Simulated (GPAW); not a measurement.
Two runs on MgO (Fm-3m).

```xyz
2
Lattice="0.0000 2.0970 2.0970 2.0970 0.0000 2.0970 2.0970 2.0970 0.0000" Properties=species:S:1:pos:R:3 pbc="T T T"
Mg    0.0000    0.0000    0.0000
O     2.0970    2.0970    2.0970
```

The cell and positions are those that the Materials Project relaxed with its own functionals (PBE, PBE+U or r2SCAN), kept fixed.

The first (GPAW, G0W0 on PBE, PAW, 6×6×6 mesh, 58 bands, screening to 125 eV, Godby-Needs plasmon pole) moved the gap on the mesh from 4.89 eV to 7.23 eV.

Q: What gap does the second give (GPAW, G0W0 on PBE, PAW, 6×6×6 mesh, 58 bands, screening to 125 eV, full frequency, Hilbert transform)?

7.25 eV, that is +0.02 eV from the first. These two treatments agree here; that need not hold for other pole counts or grids.

These stock PAW sets were not made for GW.

In the G0W0 run levels were corrected at 1 k point alone, so a gap called «on the mesh» is the least over those, and an edge elsewhere would be missed.

Wall times in the study that this comes from, which may hold more runs than are used here (GPAW, PBE, MgO, 2 atoms, k-mesh 6×6×6, cutoff 600 eV), all on 4 MPI ranks of Intel Xeon 6975P-C (Granite Rapids), shared host:

| run | bands | screening cutoff | frequencies | wall time |
| --- | --- | --- | --- | --- |
| states at fixed density | 68 | – | – | 4.6 s |
| G0W0 | 58 | 125 eV | plasmon pole | 18 s |
| G0W0 | 58 | 125 eV | full frequency | 29 s |

Each time is that of one step. Some steps read the files of earlier runs, which need not all be listed here.

[Paths, hosts, dates, memory and timing lines, banners, echoed tables and standing remarks are left out of the program output.]

[Logs are printed without paths, hosts, clocks, repeated set-up lines and the standing remarks that a program may print on its own settings, such as how far it seeks lower states.]

[Runs of the session that timed out or met a known fault of the program may be left out.]

[Hosts, paths, dates, database ids (printed as entryN), source tags and the programs' standing remarks are cut or masked in the printed files.]
